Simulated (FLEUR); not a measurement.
# Collinear magnetic orders of GdCoC2 with FLEUR, part 2 of 4

A self-consistent run ends on one state, which hangs on the start. Several orders of GdCoC2 are started in FLEUR and their energies compared.

FLEUR MaX-R8.1; PBE with U = 6 eV on Gd f; all-electron FLAPW, Dirac cores, scalar-relativistic bands.

So far, largest spin moment in the muffin-tin sphere (μB): step 2 (run 1 (ferro ++)) 7.08.

## 3. Order 2, typed as antiferro q=(0,0,1/2) +-+-

An opposed order shows whether neighbours prefer unlike signs.

This order needs a doubled cell of 8 atoms. The mesh is halved along the doubled vector, so that both cells sample the same points. The k list default-1 (kpts.xml, not shown) is a Γ-centred 8×8×4 mesh.

The input, inp.xml:

```
<?xml version="1.0" encoding="UTF-8" standalone="no"?>
<fleurInput fleurInputVersion="0.39">
   <comment>
      GdCoC2
   </comment>
   <calculationSetup>
      <cutoffs Kmax="4.4" Gmax="13.2" GmaxXC="13.2" numbands="0"/>
      <scfLoop itmax="120" minDistance="0.0001" maxIterBroyd="15" imix="Anderson" alpha="0.05" precondParam="0.0" spinf="2.0" sdNocoIR="T"/>
      <coreElectrons ctail="T" frcor="F" kcrel="0" coretail_lmax="0"/>
      <xcFunctional name="pbe" relativisticCorrections="F"/>
      <magnetism jspins="2"/>
      <soc l_soc="F" theta="0.0" phi="0.0" spav="F"/>
      <expertModes spex="0" secvar="F"/>
      <geometryOptimization l_f="F" forcealpha="1.0" forcemix="BFGS" epsdisp="0.00001" epsforce="0.00001"/>
      <ldaU l_linMix="F" mixParam="0.05" spinf="1.0"/>
   </calculationSetup>
   <cell>
      <bzIntegration valenceElectrons="86.0" mode="hist" fermiSmearingEnergy="0.00183747">
         <kPointListSelection listName="default-1"/>
         <xi:include xmlns:xi="http://www.w3.org/2001/XInclude" href="kpts.xml"> </xi:include>
      </bzIntegration>
      <xi:include xmlns:xi="http://www.w3.org/2001/XInclude" href="sym.xml"> </xi:include>
      <bulkLattice scale="1.0">
         <bravaisMatrix>
            <row-1>    6.8842582501499550     0.0000000000000000     0.0000000000000000</row-1>
            <row-2>    0.0000000000000000     4.2365608510310055     5.6728634153320145</row-2>
            <row-3>    0.0000000000000000    -8.4731217020620111    11.3457268306640291</row-3>
         </bravaisMatrix>
      </bulkLattice>
   </cell>
   <atomSpecies>
      <species name="Gadolinium7.002" element="Gd" atomicNumber="64">
         <mtSphere radius="2.8" gridPoints="925" logIncrement="0.014"/>
         <atomicCutoffs lmax="10" lnonsphr="8"/>
         <electronConfig flipSpins="F">
            <coreConfig>(1s1/2) (2s1/2) (2p1/2) (2p3/2) (3s1/2) (3p1/2) (3p3/2) (4s1/2) (3d3/2) (3d5/2) (4p1/2) (4p3/2) (4d3/2) (4d5/2)</coreConfig>
            <valenceConfig>(5s1/2) (5p1/2) (5p3/2) (6s1/2) (4f5/2) (4f7/2) (5d3/2) (5d5/2)</valenceConfig>
            <stateOccupation state="(4f5/2)" spinUp="2.501" spinDown="0.499"/>
            <stateOccupation state="(4f7/2)" spinUp="4.0" spinDown="0.0"/>
            <stateOccupation state="(5d3/2)" spinUp="0.4" spinDown="0.0"/>
            <stateOccupation state="(5d5/2)" spinUp="0.6" spinDown="0.0"/>
         </electronConfig>
         <energyParameters s="6" p="6" d="5" f="4"/>
         <ldaU l="3" U="6.0" J="0.0" l_amf="F"/>
         <lo type="SCLO" l="0" n="5" eDeriv="0"/>
         <lo type="SCLO" l="1" n="5" eDeriv="0"/>
      </species>
      <species name="Gadolinium-7.002" element="Gd" atomicNumber="64">
         <mtSphere radius="2.8" gridPoints="925" logIncrement="0.014"/>
         <atomicCutoffs lmax="10" lnonsphr="8"/>
         <electronConfig flipSpins="F">
            <coreConfig>(1s1/2) (2s1/2) (2p1/2) (2p3/2) (3s1/2) (3p1/2) (3p3/2) (4s1/2) (3d3/2) (3d5/2) (4p1/2) (4p3/2) (4d3/2) (4d5/2)</coreConfig>
            <valenceConfig>(5s1/2) (5p1/2) (5p3/2) (6s1/2) (4f5/2) (4f7/2) (5d3/2) (5d5/2)</valenceConfig>
            <stateOccupation state="(4f5/2)" spinUp="0.499" spinDown="2.501"/>
            <stateOccupation state="(4f7/2)" spinUp="0.0" spinDown="4.0"/>
            <stateOccupation state="(5d3/2)" spinUp="0.0" spinDown="0.4"/>
            <stateOccupation state="(5d5/2)" spinUp="0.0" spinDown="0.6"/>
         </electronConfig>
         <energyParameters s="6" p="6" d="5" f="4"/>
         <ldaU l="3" U="6.0" J="0.0" l_amf="F"/>
         <lo type="SCLO" l="0" n="5" eDeriv="0"/>
         <lo type="SCLO" l="1" n="5" eDeriv="0"/>
      </species>
      <species name="Cobalt (Co2.001" element="Co" atomicNumber="27">
         <mtSphere radius="2.3" gridPoints="761" logIncrement="0.016"/>
         <atomicCutoffs lmax="8" lnonsphr="6"/>
         <electronConfig flipSpins="F">
            <coreConfig>(1s1/2) (2s1/2) (2p1/2) (2p3/2)</coreConfig>
            <valenceConfig>(3s1/2) (3p1/2) (3p3/2) (4s1/2) (3d3/2) (3d5/2)</valenceConfig>
            <stateOccupation state="(3d3/2)" spinUp="1.5005" spinDown="1.2995"/>
            <stateOccupation state="(3d5/2)" spinUp="3.0" spinDown="1.2"/>
         </electronConfig>
         <energyParameters s="4" p="4" d="3" f="4"/>
         <lo type="SCLO" l="0" n="3" eDeriv="0"/>
         <lo type="SCLO" l="1" n="3" eDeriv="0"/>
      </species>
      <species name="Cobalt (Co-2.001" element="Co" atomicNumber="27">
         <mtSphere radius="2.3" gridPoints="761" logIncrement="0.016"/>
         <atomicCutoffs lmax="8" lnonsphr="6"/>
         <electronConfig flipSpins="F">
            <coreConfig>(1s1/2) (2s1/2) (2p1/2) (2p3/2)</coreConfig>
            <valenceConfig>(3s1/2) (3p1/2) (3p3/2) (4s1/2) (3d3/2) (3d5/2)</valenceConfig>
            <stateOccupation state="(3d3/2)" spinUp="1.2995" spinDown="1.5005"/>
            <stateOccupation state="(3d5/2)" spinUp="1.2" spinDown="3.0"/>
         </electronConfig>
         <energyParameters s="4" p="4" d="3" f="4"/>
         <lo type="SCLO" l="0" n="3" eDeriv="0"/>
         <lo type="SCLO" l="1" n="3" eDeriv="0"/>
      </species>
      <species name="Carbon (C)" element="C" atomicNumber="6">
         <mtSphere radius="1.27" gridPoints="421" logIncrement="0.024"/>
         <atomicCutoffs lmax="6" lnonsphr="4"/>
         <electronConfig flipSpins="F">
            <coreConfig>(1s1/2)</coreConfig>
            <valenceConfig>(2s1/2) (2p1/2) (2p3/2)</valenceConfig>
            <stateOccupation state="(2p1/2)" spinUp="0.333333" spinDown="0.333333"/>
            <stateOccupation state="(2p3/2)" spinUp="0.666667" spinDown="0.666667"/>
         </electronConfig>
         <energyParameters s="2" p="2" d="3" f="4"/>
      </species>
   </atomSpecies>
   <atomGroups>
      <atomGroup species="Gadolinium7.002">
         <relPos label="                   1">.0000000000 .0038847200 .0019423600</relPos>
         <force calculate="T" relaxXYZ="TTT"/>
      </atomGroup>
      <atomGroup species="Gadolinium-7.002">
         <relPos label="                   2">.0000000000 .0038847200 -.4980576400</relPos>
         <force calculate="T" relaxXYZ="TTT"/>
      </atomGroup>
      <atomGroup species="Cobalt (Co2.001">
         <relPos label="                   3">1.000/2.000 .3882841200 .1941420600</relPos>
         <force calculate="T" relaxXYZ="TTT"/>
      </atomGroup>
      <atomGroup species="Cobalt (Co-2.001">
         <relPos label="                   4">1.000/2.000 .3882841200 -.3058579400</relPos>
         <force calculate="T" relaxXYZ="TTT"/>
      </atomGroup>
      <atomGroup species="Carbon (C)">
         <relPos label="                   5">1.000/2.000 -.1503146200 .2715666100</relPos>
         <force calculate="T" relaxXYZ="TTT"/>
      </atomGroup>
      <atomGroup species="Carbon (C)">
         <relPos label="                   6">1.000/2.000 -.1503146200 -.2284333900</relPos>
         <force calculate="T" relaxXYZ="TTT"/>
      </atomGroup>
      <atomGroup species="Carbon (C)">
         <relPos label="                   7">1.000/2.000 -.4568667800 .4248426900</relPos>
         <force calculate="T" relaxXYZ="TTT"/>
      </atomGroup>
      <atomGroup species="Carbon (C)">
         <relPos label="                   8">1.000/2.000 -.4568667800 -.0751573100</relPos>
         <force calculate="T" relaxXYZ="TTT"/>
      </atomGroup>
   </atomGroups>
   <output dos="F" band="F" slice="F">
      <bandDOS minEnergy="-.5*Htr" maxEnergy="0.5*Htr" sigma="0.015" storeEVData="T"/>
      <plotting iplot="0" polar="F">
         <plot TwoD="T" vec1="  1.0  0.0  0.0" vec2="  0.0  1.0  0.0" vec3="  0.0  0.0  1.0" zero="  0.0  0.0  0.0" file="plot"/>
      </plotting>
      <moessbauerParams electricFieldGradient="F" isomerShift="F" coreHyperfine="F" valenceHyperfine="F"/>
   </output>
</fleurInput>
```

The input, crystal.txt:

```
GdCoC2
&input film=F cartesian=F /
3.64299258000  0.00000000000  0.00000000000
0.00000000000  2.24189145500  3.00195004000
0.00000000000  -4.48378291000  6.00390008000
1.8897261246
1.0 1.0 1.0

8
64 0.00000000000  0.00388472000  0.00194236000 : 7.002
64 0.00000000000  0.00388472000  0.50194236000 : -7.002
27 0.50000000000  0.38828412000  0.19414206000 : 2.001
27 0.50000000000  0.38828412000  0.69414206000 : -2.001
6 0.50000000000  0.84968538000  0.27156661000
6 0.50000000000  0.84968538000  0.77156661000
6 0.50000000000  0.54313322000  0.42484269000
6 0.50000000000  0.54313322000  0.92484269000

&kpt div1=8 div2=8 div3=4 gamma=T /
```

Command:

```bash
$ OMP_NUM_THREADS=1 inpgen -f crystal.txt > inpgen.log  # inp.xml is then edited as shown
$ OMP_NUM_THREADS=1 mpirun -n 4 fleur_MPI > fleur.log
```

Output:

```text
[banner, memory and clock lines left out]
Welcome to FLEUR        (www.flapw.de)
      MaX-Release 8.1          (www.max-centre.eu)

 ========== k-point set info ==========
 Selected k-point list: default-1
 k-point list type: mesh
 0 x 0 x 0
 Number of k points: 92

 [... set-up left out ...]
 Iteration:     1   Distance:      29.27923502 me/bohr^3
 Iteration:     2   Distance:      27.68154641 me/bohr^3
 Iteration:     3   Distance:      21.26519566 me/bohr^3
 Iteration:     4   Distance:      16.51981964 me/bohr^3
 Iteration:     5   Distance:      14.11528669 me/bohr^3
 Iteration:     6   Distance:       7.04759505 me/bohr^3
 Iteration:     7   Distance:       5.53496964 me/bohr^3
 Iteration:     8   Distance:       4.80814306 me/bohr^3
[... lines left out ...]
[... 13 iterations left out ...]
[... lines left out ...]
 Iteration:    28   Distance:       0.00297993 me/bohr^3
 Iteration:    29   Distance:       0.00123120 me/bohr^3
 Iteration:    30   Distance:       0.00120996 me/bohr^3
 Iteration:    31   Distance:       0.00114930 me/bohr^3
 Iteration:    32   Distance:       0.00062259 me/bohr^3
 Iteration:    33   Distance:       0.00052982 me/bohr^3

--- out.xml (last complete iteration) ---
<iteration numberForCurrentRun="   33" overallNumber="   33">
         [... left out ...]
         <bandgap value="0.0000000580" units="eV"/>
         <sumValenceSingleParticleEnergies value="-26.0201236996" units="Htr"/>
         <FermiEnergy value="0.4637095304" units="Htr"/>
         [... left out ...]
         <magneticMomentsInMTSpheres units="muBohr">
            <globalMagMoment atomType="1" vec="0.00000   0.00000   7.06689"/>
            <globalMagMoment atomType="2" vec="0.00000   0.00000  -7.06689"/>
            <globalMagMoment atomType="3" vec="0.00000   0.00000  -0.06123"/>
            <globalMagMoment atomType="4" vec="0.00000   0.00000   0.06123"/>
            <globalMagMoment atomType="5" vec="0.00000   0.00000  -0.00274"/>
            <globalMagMoment atomType="6" vec="0.00000   0.00000   0.00274"/>
            <globalMagMoment atomType="7" vec="0.00000   0.00000   0.01162"/>
            <globalMagMoment atomType="8" vec="0.00000   0.00000  -0.01162"/>
         </magneticMomentsInMTSpheres>
         [... left out ...]
         <totalEnergy value="   -25500.5448219229" units="Htr">
            <sumOfEigenvalues value="   -15537.2038780759">
               <coreElectrons value="-15511.1837543763"/>
               <valenceElectrons value="-26.0201236996"/>
            </sumOfEigenvalues>
         [... left out ...]
            <freeEnergy value="-25500.5457683166"/>
            <extrapolationTo0K value="-25500.5452951197"/>
         </totalEnergy>
         <ldaUDensityMatrix>
            <densityMatrixFor spin="1" atomType="1" uIndex="1" l="3" U="6.00000000" J="0.00000000">
               (+0.99944,+0.00000) (+0.00001,-0.00002) (+0.00048,-0.00038) (+0.00021,+0.00000) (-0.00076,+0.00055) (-0.00046,+0.00003) (+0.00125,+0.00000)
               (+0.00001,+0.00002) (+1.00029,+0.00000) (+0.00001,+0.00002) (-0.00152,-0.00003) (-0.00008,+0.00001) (-0.00159,+0.00000) (-0.00046,-0.00003)
               (+0.00048,+0.00038) (+0.00001,-0.00002) (+0.99874,+0.00000) (-0.00021,+0.00000) (-0.00195,+0.00000) (-0.00008,-0.00001) (-0.00076,-0.00055)
               (+0.00021,+0.00000) (-0.00152,+0.00003) (-0.00021,+0.00000) (+0.99847,+0.00000) (-0.00021,+0.00000) (-0.00152,+0.00003) (+0.00021,+0.00000)
               (-0.00076,-0.00055) (-0.00008,-0.00001) (-0.00195,+0.00000) (-0.00021,+0.00000) (+0.99874,+0.00000) (+0.00001,-0.00002) (+0.00048,+0.00038)
               (-0.00046,-0.00003) (-0.00159,+0.00000) (-0.00008,+0.00001) (-0.00152,-0.00003) (+0.00001,+0.00002) (+1.00029,+0.00000) (+0.00001,+0.00002)
               (+0.00125,+0.00000) (-0.00046,+0.00003) (-0.00076,+0.00055) (+0.00021,+0.00000) (+0.00048,-0.00038) (+0.00001,-0.00002) (+0.99944,+0.00000)
            </densityMatrixFor>
            <densityMatrixFor spin="1" atomType="2" uIndex="2" l="3" U="6.00000000" J="0.00000000">
               (+0.00989,+0.00000) (+0.00035,+0.00003) (+0.00157,-0.00016) (+0.00024,+0.00001) (-0.00254,+0.00079) (-0.00068,-0.00005) (+0.00073,+0.00000)
               (+0.00035,-0.00003) (+0.01101,+0.00000) (+0.00055,-0.00003) (-0.00207,-0.00009) (-0.00079,-0.00005) (-0.00356,+0.00000) (-0.00068,+0.00005)
               (+0.00157,+0.00016) (+0.00055,+0.00003) (+0.00915,+0.00000) (-0.00019,-0.00001) (-0.00429,+0.00000) (-0.00079,+0.00005) (-0.00254,-0.00079)
[... rest left out ...]
```

Wall time 21 min (4 MPI ranks of Intel Xeon Platinum 8488C (Sapphire Rapids), shared host); peak memory 1.2 GiB.

The run was cut off at its time limit.

After 33 cycles the density distance stands at 5.3e-4 me/bohr³, still falling.

## 4. Start 3: antiferro q=(1/2,1/2,1/2) +-+-

Another pattern of signs weighs the neighbour shells otherwise.

This order needs a doubled cell of 8 atoms. The mesh is halved along the doubled vector, so that both cells sample the same points. The k list default-1 (kpts.xml, not shown) is a Γ-centred 4×8×8 mesh. The seed on Co dies away in this run, so the pattern is judged on the other seeded atoms.

Edit inp.xml of step 3 so:

```diff
@@ -24,5 +24,5 @@
          <bravaisMatrix>
-            <row-1>    6.8842582501499550     0.0000000000000000     0.0000000000000000</row-1>
-            <row-2>    0.0000000000000000     4.2365608510310055     5.6728634153320145</row-2>
-            <row-3>    0.0000000000000000    -8.4731217020620111    11.3457268306640291</row-3>
+            <row-1>   13.7685165002999099     0.0000000000000000     0.0000000000000000</row-1>
+            <row-2>    6.8842582501499550     4.2365608510310055     5.6728634153320145</row-2>
+            <row-3>    6.8842582501499550    -4.2365608510310055     5.6728634153320145</row-3>
          </bravaisMatrix>
@@ -103,3 +103,3 @@
       <atomGroup species="Gadolinium7.002">
-         <relPos label="                   1">.0000000000 .0038847200 .0019423600</relPos>
+         <relPos label="                   1">-.0038847200 .0038847200 .0038847200</relPos>
          <force calculate="T" relaxXYZ="TTT"/>
@@ -107,3 +107,3 @@
       <atomGroup species="Gadolinium-7.002">
-         <relPos label="                   2">.0000000000 .0038847200 -.4980576400</relPos>
+         <relPos label="                   2">.4961152800 .0038847200 .0038847200</relPos>
          <force calculate="T" relaxXYZ="TTT"/>
@@ -111,3 +111,3 @@
       <atomGroup species="Cobalt (Co2.001">
-         <relPos label="                   3">1.000/2.000 .3882841200 .1941420600</relPos>
+         <relPos label="                   3">-.1382841200 .3882841200 .3882841200</relPos>
          <force calculate="T" relaxXYZ="TTT"/>
@@ -115,3 +115,3 @@
       <atomGroup species="Cobalt (Co-2.001">
-         <relPos label="                   4">1.000/2.000 .3882841200 -.3058579400</relPos>
+         <relPos label="                   4">.3617158800 .3882841200 .3882841200</relPos>
          <force calculate="T" relaxXYZ="TTT"/>
@@ -119,3 +119,4 @@
       <atomGroup species="Carbon (C)">
-         <relPos label="                   5">1.000/2.000 -.1503146200 .2715666100</relPos>
+         <relPos label="                   5">-.4464093000 -.1503146200 -.4568667800</relPos>
+         <relPos label="                   7">-.4464093000 -.4568667800 -.1503146200</relPos>
          <force calculate="T" relaxXYZ="TTT"/>
@@ -123,11 +124,4 @@
       <atomGroup species="Carbon (C)">
-         <relPos label="                   6">1.000/2.000 -.1503146200 -.2284333900</relPos>
-         <force calculate="T" relaxXYZ="TTT"/>
-      </atomGroup>
-      <atomGroup species="Carbon (C)">
-         <relPos label="                   7">1.000/2.000 -.4568667800 .4248426900</relPos>
-         <force calculate="T" relaxXYZ="TTT"/>
-      </atomGroup>
-      <atomGroup species="Carbon (C)">
-         <relPos label="                   8">1.000/2.000 -.4568667800 -.0751573100</relPos>
+         <relPos label="                   6">.0535907000 -.1503146200 -.4568667800</relPos>
+         <relPos label="                   8">.0535907000 -.4568667800 -.1503146200</relPos>
          <force calculate="T" relaxXYZ="TTT"/>
```

The input, crystal.txt:

```
GdCoC2
&input film=F cartesian=F /
7.28598516000  0.00000000000  0.00000000000
3.64299258000  2.24189145500  3.00195004000
3.64299258000  -2.24189145500  3.00195004000
1.8897261246
1.0 1.0 1.0

8
64 0.99611528000  0.00388472000  0.00388472000 : 7.002
64 0.49611528000  0.00388472000  0.00388472000 : -7.002
27 0.86171588000  0.38828412000  0.38828412000 : 2.001
27 0.36171588000  0.38828412000  0.38828412000 : -2.001
6 0.55359070000  0.84968538000  0.54313322000
6 0.05359070000  0.84968538000  0.54313322000
6 0.55359070000  0.54313322000  0.84968538000
6 0.05359070000  0.54313322000  0.84968538000

&kpt div1=4 div2=8 div3=8 gamma=T /
```

Output:

```text
[banner, memory and clock lines left out]
Welcome to FLEUR        (www.flapw.de)
      MaX-Release 8.1          (www.max-centre.eu)

 ========== k-point set info ==========
 Selected k-point list: default-1
 k-point list type: mesh
 0 x 0 x 0
 Number of k points: 80

 [... set-up left out ...]
 Iteration:     1   Distance:      29.62037897 me/bohr^3
 Iteration:     2   Distance:      27.94822589 me/bohr^3
 Iteration:     3   Distance:      21.77547498 me/bohr^3
 Iteration:     4   Distance:      16.04803851 me/bohr^3
 Iteration:     5   Distance:      16.78119003 me/bohr^3
[...]
[... left out ...]
            <freeEnergy value="-25500.5456529343"/>
            <extrapolationTo0K value="-25500.5451807970"/>
         </totalEnergy>
         [... left out ...]
         <ldaUDensityMatrixConvergence>
            <distance spin="1" distance="0.000001"/>
            <distance spin="2" distance="0.000001"/>
         </ldaUDensityMatrixConvergence>
         <densityConvergence units="me/bohr^3">
            <chargeDensity spin="1" distance="0.0000419643"/>
            <chargeDensity spin="2" distance="0.0000420220"/>
            <overallChargeDensity distance="0.0000519039"/>
            <spinDensity distance="0.0000660281"/>
         </densityConvergence>
      </iteration>
```

It took 18 min on 4 MPI ranks; peak memory 1.1 GiB; 72 min of CPU time.

Spin moment in the muffin-tin sphere by atom:

| atom | spin moment in the muffin-tin sphere (μB) |
| --- | --- |
| Gd1 | 7.06 |
| Gd2 | -7.06 |
| Co3 | 0.00 |
| Co4 | 0.00 |
| C5 | 0.00 |
| C6 | 0.00 |
| C7 | 0.00 |
| C8 | 0.00 |

This step gave:

- free energy: -693905.1972 eV
- program's band gap on this mesh (in a metal only a level spacing): 0.01615 eV
- magnetization: 0 μB
- final state: antiferromagnetic

It lies 2.23 meV a seeded atom over the first start, and its largest moment is 7.06 μB against 7.08 μB.

[end of part 2 of 4]

[Logs and program files are shortened in this print: banners, set-up blocks, solver, clock and traceback lines can be left out without a mark of their own.]

[Logs are printed without paths, hosts, clocks, repeated set-up lines and the standing remarks that a program may print on its own settings, such as how far it seeks lower states.]

[Hosts, paths, dates, database ids (printed as entryN), source tags and the programs' standing remarks are cut or masked in the printed files.]

[Where a cell is said to come from a database of computed structures, the database is the Materials Project.]
